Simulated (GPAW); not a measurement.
Two runs on CsPbBr3 (Pm-3m).

```
Cs Pb Br
1.0
     5.94863    0.00000    0.00000
     0.00000    5.94863    0.00000
     0.00000    0.00000    5.94863
Cs Pb Br
1 1 3
Direct
  0.00000 0.00000 0.00000
  0.50000 0.50000 0.50000
  0.50000 0.50000 0.00000
  0.50000 0.00000 0.50000
  0.00000 0.50000 0.50000
```

The cell and positions are those that the Materials Project relaxed with its own functionals (PBE, PBE+U or r2SCAN), kept fixed. Spin-orbit coupling is left out unless a run names it.

The first (GPAW, one-shot HSE06 on LDA, PAW, 4×4×4 mesh, static) moved the gap on the mesh from 1.48 eV to 2.21 eV.

**Question.** What gap does the second give (GPAW, one-shot PBE0 on LDA, PAW, 4×4×4 mesh, static)?

2.87 eV, that is +0.67 eV from the first. A hybrid holds a fixed share of exchange, and no screening is computed.

Wall times in the study that this comes from, which may hold more runs than are used here (GPAW, CsPbBr3, 5 atoms, k-mesh 4×4×4, cutoff 450 eV), all on 4 MPI ranks of AMD EPYC 9R14 (Zen 4), shared host:

| run | level | wall time |
| --- | --- | --- |
| SCF | LDA | 7.9 s |
| hybrid levels | HSE06 on LDA | 6.1 s |
| hybrid levels | PBE0 on LDA | 6.3 s |

Each time is that of one step. Some steps read the files of earlier runs, which need not all be listed here.

[Paths, hosts, dates, memory and timing lines, banners, echoed tables and standing remarks are left out of the program output.]

[Logs are printed without paths, hosts, clocks, repeated set-up lines and the standing remarks that a program may print on its own settings, such as how far it seeks lower states.]

[Runs of the session that timed out or met a known fault of the program may be left out.]

[Hosts, paths, dates, database ids (printed as entryN), source tags and the programs' standing remarks are cut or masked in the printed files.]
